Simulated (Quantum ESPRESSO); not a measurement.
## MnSb: which magnetic order is lowest

Wanted: the moments of MnSb and the energy of each order that was tried.

Main program and level: Quantum ESPRESSO 7.5; PBE; plane waves with GBRV 1.5 PBE potentials, no spin-orbit coupling.

**1. The starting structure**

Symmetry: P6_3/mmc, No. 194, hexagonal system. Conventional cell: a = 4.140 Å, b = 4.140 Å, c = 5.790 Å, α = 90.00°, β = 90.00°, γ = 120.00°. Mn has 6 Sb at 2.79 Å and 2 Mn at 2.90 Å nearest. Nearest to Sb lie 6 Mn at 2.79 Å. Farther neighbours are not listed.

As a file:

```cif
data_structure
_symmetry_space_group_name_H-M 'P 1'
_symmetry_Int_Tables_number 1
_cell_length_a 4.1400
_cell_length_b 4.1400
_cell_length_c 5.7900
_cell_angle_alpha 90.000
_cell_angle_beta 90.000
_cell_angle_gamma 120.000
_cell_volume 85.94
loop_
_atom_site_label
_atom_site_type_symbol
_atom_site_fract_x
_atom_site_fract_y
_atom_site_fract_z
_atom_site_occupancy
Mn1 Mn 0.00000 0.00000 0.00000 1
Mn2 Mn 0.00000 0.00000 0.50000 1
Sb3 Sb 0.33333 0.66667 0.25000 1
Sb4 Sb 0.66667 0.33333 0.75000 1
```

The cell comes from the Crystallography Open Database.

**2. Start 1: ferro ++**

The signs are those of the starting moments on the seeded atoms, the atoms that are given a moment.

Input file pw.in:

```
&CONTROL
  calculation = 'scf'
  prefix = 'pwscf'
  outdir = './tmp'
  pseudo_dir = './pseudo'
  disk_io = 'nowf'
/
&SYSTEM
  ibrav = 0
  celldm(1) = 8
  nat = 4
  ntyp = 2
  ecutwfc = 40
  ecutrho = 280
  nbnd = 43
  occupations = 'smearing'
  smearing = 'fd'
  degauss = 0.00367493
  nspin = 2
  starting_magnetization(1) = 0.2333
  starting_magnetization(2) = 0
/
&ELECTRONS
  conv_thr = 8d-09
  electron_maxstep = 150
  mixing_beta = 0.3
/
ATOMIC_SPECIES
Mn     54.9380 mn_pbe_v1.5.uspp.F.UPF
Sb    121.7600 sb_pbe_v1.4.uspp.F.UPF
CELL_PARAMETERS alat
   0.9779332694938    0.0000000000000    0.0000000000000
  -0.4889666347469    0.8469150545953    0.0000000000000
   0.0000000000000    0.0000000000000    1.3676892826979
ATOMIC_POSITIONS crystal
Mn      0.0000000000    0.0000000000    0.0000000000
Mn      0.0000000000    0.0000000000    0.5000000000
Sb      0.3333333333    0.6666666667    0.2500000000
Sb      0.6666666667    0.3333333333    0.7500000000
K_POINTS automatic
8 8 8 0 0 0
```

Command:

```bash
$ OMP_NUM_THREADS=1 mpirun -n 4 pw.x -nk 4 -in pw.in > pw.out
```

The program printed:

```text
Program PWSCF v.7.5 starts

     Message from routine setup:
     using ibrav=0 with symmetry is DISCOURAGED, use correct ibrav instead

     K-points division:     npool     =       4
     Subspace diagonalization in iterative solution of the eigenvalue problem:

     G-vector sticks info
     --------------------
     sticks:   dense  smooth     PW     G-vecs:    dense   smooth      PW
     Sum        1177     673    199                45863    19773    3235

     Using Slab Decomposition

     bravais-lattice index     =            0
     lattice parameter (alat)  =       8.0000  a.u.
     unit-cell volume          =     579.9713 (a.u.)^3
     number of atoms/cell      =            4
     number of atomic types    =            2
     number of electrons       =        60.00
     number of Kohn-Sham states=           43
     kinetic-energy cutoff     =      40.0000  Ry
     charge density cutoff     =     280.0000  Ry
     scf convergence threshold =      8.0E-09
     mixing beta               =       0.3000
     number of iterations used =            8  plain     mixing
     Exchange-correlation=  SLA  PW   PBX  PBC
                           (   1   4   3   4   0   0   0)

     celldm(1)=   8.000000  celldm(2)=   0.000000  celldm(3)=   0.000000
     celldm(4)=   0.000000  celldm(5)=   0.000000  celldm(6)=   0.000000

     crystal axes: (cart. coord. in units of alat)
               a(1) = (   0.977933   0.000000   0.000000 )
               a(2) = (  -0.488967   0.846915   0.000000 )
               a(3) = (   0.000000   0.000000   1.367689 )

     reciprocal axes: (cart. coord. in units 2 pi/alat)
               b(1) = (  1.022565  0.590378 -0.000000 )
               b(2) = (  0.000000  1.180756  0.000000 )
               b(3) = (  0.000000 -0.000000  0.731160 )

     PseudoPot. # 1 for Mn read from file:
     mn_pbe_v1.5.uspp.F.UPF
     Pseudo is Ultrasoft + core correction, Zval = 15.0
     Generated by new atomic code, or converted to UPF format
     Using radial grid of  859 points,  6 beta functions with:
                l(1) =   0
                l(2) =   0
                l(3) =   1
                l(4) =   1
                l(5) =   2
                l(6) =   2
     Q(r) pseudized with  8 coefficients,  rinner =    0.950   0.950   0.950
                                                       0.950   0.950

     PseudoPot. # 2 for Sb read from file:
     sb_pbe_v1.4.uspp.F.UPF
     Pseudo is Ultrasoft + core correction, Zval = 15.0
     Generated by new atomic code, or converted to UPF format
     Using radial grid of  891 points,  6 beta functions with:
                l(1) =   0
                l(2) =   0
                l(3) =   1
                l(4) =   1
                l(5) =   2
                l(6) =   2
     Q(r) pseudized with  8 coefficients,  rinner =    1.350   1.350   1.350
                                                       1.350   1.350

     atomic species   valence    mass     pseudopotential
     Mn               15.00    54.93800     Mn( 1.00)
     Sb               15.00   121.76000     Sb( 1.00)

     Starting magnetic structure
     atomic species   magnetization
     Mn              0.233
     Sb              0.000

     24 Sym. Ops., with inversion, found (12 have fractional translation)

   Cartesian axes

     site n.     atom                  positions (alat units)
         1        Mn     tau(   1) = (   0.0000000   0.0000000   0.0000000  )
         2        Mn     tau(   2) = (   0.0000000   0.0000000   0.6838446  )
         3        Sb     tau(   3) = (  -0.0000000   0.5646100   0.3419223  )
         4        Sb     tau(   4) = (   0.4889666   0.2823050   1.0257670  )

     number of k points=    50  Fermi-Dirac smearing, width (Ry)=  0.0037
                       cart. coord. in units 2pi/alat
        k(    1) = (   0.0000000   0.0000000   0.0000000), wk =   0.0019531
        k(    2) = (   0.0000000   0.0000000   0.0913950), wk =   0.0039062
        k(    3) = (   0.0000000   0.0000000   0.1827901), wk =   0.0039062
        k(    4) = (   0.0000000   0.0000000   0.2741851), wk =   0.0039062
        k(    5) = (   0.0000000   0.0000000  -0.3655801), wk =   0.0019531
        [... 45 further k-points ...]

     Dense  grid:    45863 G-vectors     FFT dimensions: (  45,  45,  60)

     Smooth grid:    19773 G-vectors     FFT dimensions: (  32,  32,  48)

     Check: negative core charge=   -0.000030
     Generating pointlists ...
     new r_m :   0.2723 (alat units)  2.1782 (a.u.) for type    1
     new r_m :   0.2723 (alat units)  2.1782 (a.u.) for type    2

     Initial potential from superposition of free atoms

     starting charge      56.9998, renormalised to      60.0000
     Starting wfcs are   44 randomized atomic wfcs

     Self-consistent Calculation

     iteration #  1     ecut=    40.00 Ry     beta= 0.30
     Davidson diagonalization with overlap
     ethr =  1.00E-02,  avg # of iterations =  6.0

     total energy              =    -789.28883233 Ry
     estimated scf accuracy    <      11.38465268 Ry

     total magnetization       =     4.16 Bohr mag/cell
     absolute magnetization    =     4.45 Bohr mag/cell

     iteration #  2     ecut=    40.00 Ry     beta= 0.30
     Davidson diagonalization with overlap
     ethr =  1.00E-02,  avg # of iterations =  3.2

     total energy              =    -790.11315233 Ry
     estimated scf accuracy    <      17.03619232 Ry

     total magnetization       =     1.75 Bohr mag/cell
     absolute magnetization    =     2.31 Bohr mag/cell

     iteration #  3     ecut=    40.00 Ry     beta= 0.30
     Davidson diagonalization with overlap
     ethr =  1.00E-02,  avg # of iterations =  2.0

     total energy              =    -792.22302709 Ry
     estimated scf accuracy    <       0.68075225 Ry

     total magnetization       =     6.05 Bohr mag/cell
     absolute magnetization    =     6.55 Bohr mag/cell

     [... further iterations left out ...]

     iteration # 11     ecut=    40.00 Ry     beta= 0.30
     Davidson diagonalization with overlap
     ethr =  1.06E-09,  avg # of iterations =  3.4

     negative rho (up, down):  0.000E+00 1.365E-04

     total energy              =    -792.32303659 Ry
     estimated scf accuracy    <       0.00000230 Ry

     total magnetization       =     6.74 Bohr mag/cell
     absolute magnetization    =     7.64 Bohr mag/cell

     iteration # 12     ecut=    40.00 Ry     beta= 0.30
     Davidson diagonalization with overlap
     ethr =  1.06E-09,  avg # of iterations =  2.7

     negative rho (up, down):  0.000E+00 1.363E-04

     total energy              =    -792.32303725 Ry
     estimated scf accuracy    <       0.00000006 Ry

     total magnetization       =     6.73 Bohr mag/cell
     absolute magnetization    =     7.64 Bohr mag/cell

     iteration # 13     ecut=    40.00 Ry     beta= 0.30
     Davidson diagonalization with overlap
     ethr =  1.05E-10,  avg # of iterations =  2.1

     negative rho (up, down):  0.000E+00 1.369E-04

     total energy              =    -792.32303731 Ry
     estimated scf accuracy    <       0.00000002 Ry

     total magnetization       =     6.73 Bohr mag/cell
     absolute magnetization    =     7.64 Bohr mag/cell

     iteration # 14     ecut=    40.00 Ry     beta= 0.30
     Davidson diagonalization with overlap
     ethr =  3.22E-11,  avg # of iterations =  2.0

     negative rho (up, down):  0.000E+00 1.367E-04

     Magnetic moment per site  (integrated on atomic sphere of radius R)
     atom   1 (R=0.272)  charge= 13.7118  magn=  3.4550
     atom   2 (R=0.272)  charge= 13.7118  magn=  3.4550
     atom   3 (R=0.272)  charge= 12.4756  magn= -0.1285
     atom   4 (R=0.272)  charge= 12.4756  magn= -0.1285

     End of self-consistent calculation

     Number of k-points >= 100: set verbosity='high' to print the bands.

     the Fermi energy is    12.1994 ev

!    total energy              =    -792.32303735 Ry
     estimated scf accuracy    <          7.1E-10 Ry
     smearing contrib. (-TS)   =      -0.00129746 Ry
     internal energy E=F+TS    =    -792.32173989 Ry

     The total energy is F=E-TS. E is the sum of the following terms:
     one-electron contribution =    -397.96594334 Ry
     hartree contribution      =     228.51200602 Ry
     xc contribution           =    -141.47550079 Ry
     ewald contribution        =    -481.39230177 Ry

     total magnetization       =     6.73 Bohr mag/cell
     absolute magnetization    =     7.64 Bohr mag/cell

     convergence has been achieved in  14 iterations

=------------------------------------------------------------------------------=
   JOB DONE.
=------------------------------------------------------------------------------=
```

Wall time 45 s (4 MPI ranks of Intel Xeon 6975P-C (Granite Rapids), shared host); peak memory 0.62 GiB.

Spin moment in the atom's sphere by atom:

| atom | spin moment in the atom's sphere (μB) |
| --- | --- |
| Mn1 | 3.46 |
| Mn2 | 3.46 |
| Sb3 | -0.13 |
| Sb4 | -0.13 |

Numbers from this step:

- smearing term TS: 0.01765 eV
- magnetization: 6.735 μB
- absolute magnetization: 7.638 μB
- final state: ferromagnetic

**3. Start 2: antiferro +−**

pw.in, as its differences from that of step 2:

```diff
@@ -11,6 +11,6 @@
   nat = 4
-  ntyp = 2
+  ntyp = 3
   ecutwfc = 40
   ecutrho = 280
-  nbnd = 43
+  nbnd = 39
   occupations = 'smearing'
@@ -20,3 +20,4 @@
   starting_magnetization(1) = 0.2333
-  starting_magnetization(2) = 0
+  starting_magnetization(2) = -0.2333
+  starting_magnetization(3) = 0
 /
@@ -28,3 +29,4 @@
 ATOMIC_SPECIES
-Mn     54.9380 mn_pbe_v1.5.uspp.F.UPF
+Mn1    54.9380 mn_pbe_v1.5.uspp.F.UPF
+Mn2    54.9380 mn_pbe_v1.5.uspp.F.UPF
 Sb    121.7600 sb_pbe_v1.4.uspp.F.UPF
@@ -35,4 +37,4 @@
 ATOMIC_POSITIONS crystal
-Mn      0.0000000000    0.0000000000    0.0000000000
-Mn      0.0000000000    0.0000000000    0.5000000000
+Mn1     0.0000000000    0.0000000000    0.0000000000
+Mn2     0.0000000000    0.0000000000    0.5000000000
 Sb      0.3333333333    0.6666666667    0.2500000000
```

The program printed:

```text
[banner, memory and clock lines left out]
Program PWSCF v.7.5 starts

     Message from routine setup:
     using ibrav=0 with symmetry is DISCOURAGED, use correct ibrav instead

     bravais-lattice index     =            0
     lattice parameter (alat)  =       8.0000  a.u.
     unit-cell volume          =     579.9713 (a.u.)^3
     number of atoms/cell      =            4
     number of atomic types    =            3
     number of electrons       =        60.00
     number of Kohn-Sham states=           39
     kinetic-energy cutoff     =      40.0000  Ry
     charge density cutoff     =     280.0000  Ry
     scf convergence threshold =      8.0E-09
     mixing beta               =       0.3000
     number of iterations used =            8  plain     mixing
     Exchange-correlation=  SLA  PW   PBX  PBC
                           (   1   4   3   4   0   0   0)

     celldm(1)=   8.000000  celldm(2)=   0.000000  celldm(3)=   0.000000
     celldm(4)=   0.000000  celldm(5)=   0.000000  celldm(6)=   0.000000

     crystal axes: (cart. coord. in units of alat)
               a(1) = (   0.977933   0.000000   0.000000 )
               a(2) = (  -0.488967   0.846915   0.000000 )
               a(3) = (   0.000000   0.000000   1.367689 )

     reciprocal axes: (cart. coord. in units 2 pi/alat)
               b(1) = (  1.022565  0.590378 -0.000000 )
               b(2) = (  0.000000  1.180756  0.000000 )
               b(3) = (  0.000000 -0.000000  0.731160 )

     PseudoPot. # 1 for Mn read from file:
     mn_pbe_v1.5.uspp.F.UPF
     Pseudo is Ultrasoft + core correction, Zval = 15.0

     PseudoPot. # 2 for Mn read from file:
     mn_pbe_v1.5.uspp.F.UPF
     Pseudo is Ultrasoft + core correction, Zval = 15.0

     PseudoPot. # 3 for Sb read from file:
     sb_pbe_v1.4.uspp.F.UPF
     Pseudo is Ultrasoft + core correction, Zval = 15.0

     atomic species   valence    mass     pseudopotential
     Mn1              15.00    54.93800     Mn( 1.00)
     Mn2              15.00    54.93800     Mn( 1.00)
     Sb               15.00   121.76000     Sb( 1.00)

     Starting magnetic structure
     atomic species   magnetization
     Mn1             0.233
     Mn2            -0.233
     Sb              0.000

     12 Sym. Ops., with inversion, found

   Cartesian axes

     site n.     atom                  positions (alat units)
         1        Mn1    tau(   1) = (   0.0000000   0.0000000   0.0000000  )
         2        Mn2    tau(   2) = (   0.0000000   0.0000000   0.6838446  )
         3        Sb     tau(   3) = (  -0.0000000   0.5646100   0.3419223  )
         4        Sb     tau(   4) = (   0.4889666   0.2823050   1.0257670  )

     number of k points=    65  Fermi-Dirac smearing, width (Ry)=  0.0037
                       cart. coord. in units 2pi/alat
        k(    1) = (   0.0000000   0.0000000   0.0000000), wk =   0.0019531
        k(    2) = (   0.0000000   0.0000000   0.0913950), wk =   0.0039062
        k(    3) = (   0.0000000   0.0000000   0.1827901), wk =   0.0039062
        k(    4) = (   0.0000000   0.0000000   0.2741851), wk =   0.0039062
        k(    5) = (   0.0000000   0.0000000  -0.3655801), wk =   0.0019531
        [... 60 further k-points ...]

     Dense  grid:    45863 G-vectors     FFT dimensions: (  45,  45,  60)

     Smooth grid:    19773 G-vectors     FFT dimensions: (  32,  32,  45)

     Check: negative core charge=   -0.000030
     Generating pointlists ...
     new r_m :   0.2723 (alat units)  2.1782 (a.u.) for type    1
     new r_m :   0.2723 (alat units)  2.1782 (a.u.) for type    2
     new r_m :   0.2723 (alat units)  2.1782 (a.u.) for type    3

     Initial potential from superposition of free atoms

     starting charge      56.9998, renormalised to      60.0000
     Starting wfcs are   44 randomized atomic wfcs

     Self-consistent Calculation

     iteration #  1     ecut=    40.00 Ry     beta= 0.30
     Davidson diagonalization with overlap
     ethr =  1.00E-02,  avg # of iterations =  3.8

     total energy              =    -789.57848428 Ry
     estimated scf accuracy    <      10.73197833 Ry

     total magnetization       =     0.00 Bohr mag/cell
     absolute magnetization    =     4.62 Bohr mag/cell

     iteration #  2     ecut=    40.00 Ry     beta= 0.30
     Davidson diagonalization with overlap
     ethr =  1.00E-02,  avg # of iterations =  3.9

     total energy              =    -790.24921379 Ry
     estimated scf accuracy    <      15.23132525 Ry

     total magnetization       =     0.01 Bohr mag/cell
     absolute magnetization    =     2.60 Bohr mag/cell

     [... further iterations left out ...]

     iteration # 16     ecut=    40.00 Ry     beta= 0.30
     Davidson diagonalization with overlap
     ethr =  2.83E-11,  avg # of iterations =  2.2

     negative rho (up, down):  2.447E-05 2.441E-05

     total energy              =    -792.30628377 Ry
     estimated scf accuracy    <       0.00000001 Ry

     total magnetization       =    -0.00 Bohr mag/cell
     absolute magnetization    =     7.36 Bohr mag/cell

     iteration # 17     ecut=    40.00 Ry     beta= 0.30
     Davidson diagonalization with overlap
     ethr =  2.27E-11,  avg # of iterations =  2.0

     negative rho (up, down):  2.451E-05 2.449E-05

     Magnetic moment per site  (integrated on atomic sphere of radius R)
     atom   1 (R=0.272)  charge= 13.7143  magn=  3.4014
     atom   2 (R=0.272)  charge= 13.7143  magn= -3.4014
     atom   3 (R=0.272)  charge= 12.4705  magn= -0.0000
     atom   4 (R=0.272)  charge= 12.4705  magn= -0.0000

     End of self-consistent calculation

     Number of k-points >= 100: set verbosity='high' to print the bands.

     the Fermi energy is    12.1340 ev

!    total energy              =    -792.30628378 Ry
     estimated scf accuracy    <          1.0E-09 Ry
     smearing contrib. (-TS)   =      -0.00234924 Ry
     internal energy E=F+TS    =    -792.30393454 Ry

     The total energy is F=E-TS. E is the sum of the following terms:
     one-electron contribution =    -397.92144094 Ry
     hartree contribution      =     228.46534225 Ry
     xc contribution           =    -141.45553407 Ry
     ewald contribution        =    -481.39230177 Ry

     total magnetization       =    -0.00 Bohr mag/cell
     absolute magnetization    =     7.36 Bohr mag/cell

     convergence has been achieved in  17 iterations
```

It took 63 s on 4 MPI ranks; peak memory 0.66 GiB.

Spin moment in the atom's sphere by atom:

| atom | spin moment in the atom's sphere (μB) |
| --- | --- |
| Mn1 | 3.40 |
| Mn2 | -3.40 |
| Sb3 | 0.00 |
| Sb4 | 0.00 |

Numbers from this step:

```yaml
smearing_term_ts: 0.03196 eV
magnetization: 0 μB
absolute_magnetization: 7.364 μB
final_state: antiferromagnetic
```

[end of part 1 of 2]

[Logs and program files are shortened in this print: banners, set-up blocks, solver, clock and traceback lines can be left out without a mark of their own.]

[Logs are printed without paths, hosts, clocks, repeated set-up lines and the standing remarks that a program may print on its own settings, such as how far it seeks lower states.]

[Hosts, paths, dates, database ids (printed as entryN), source tags and the programs' standing remarks are cut or masked in the printed files.]

[Where a cell is said to come from a database of computed structures, the database is the Materials Project.]
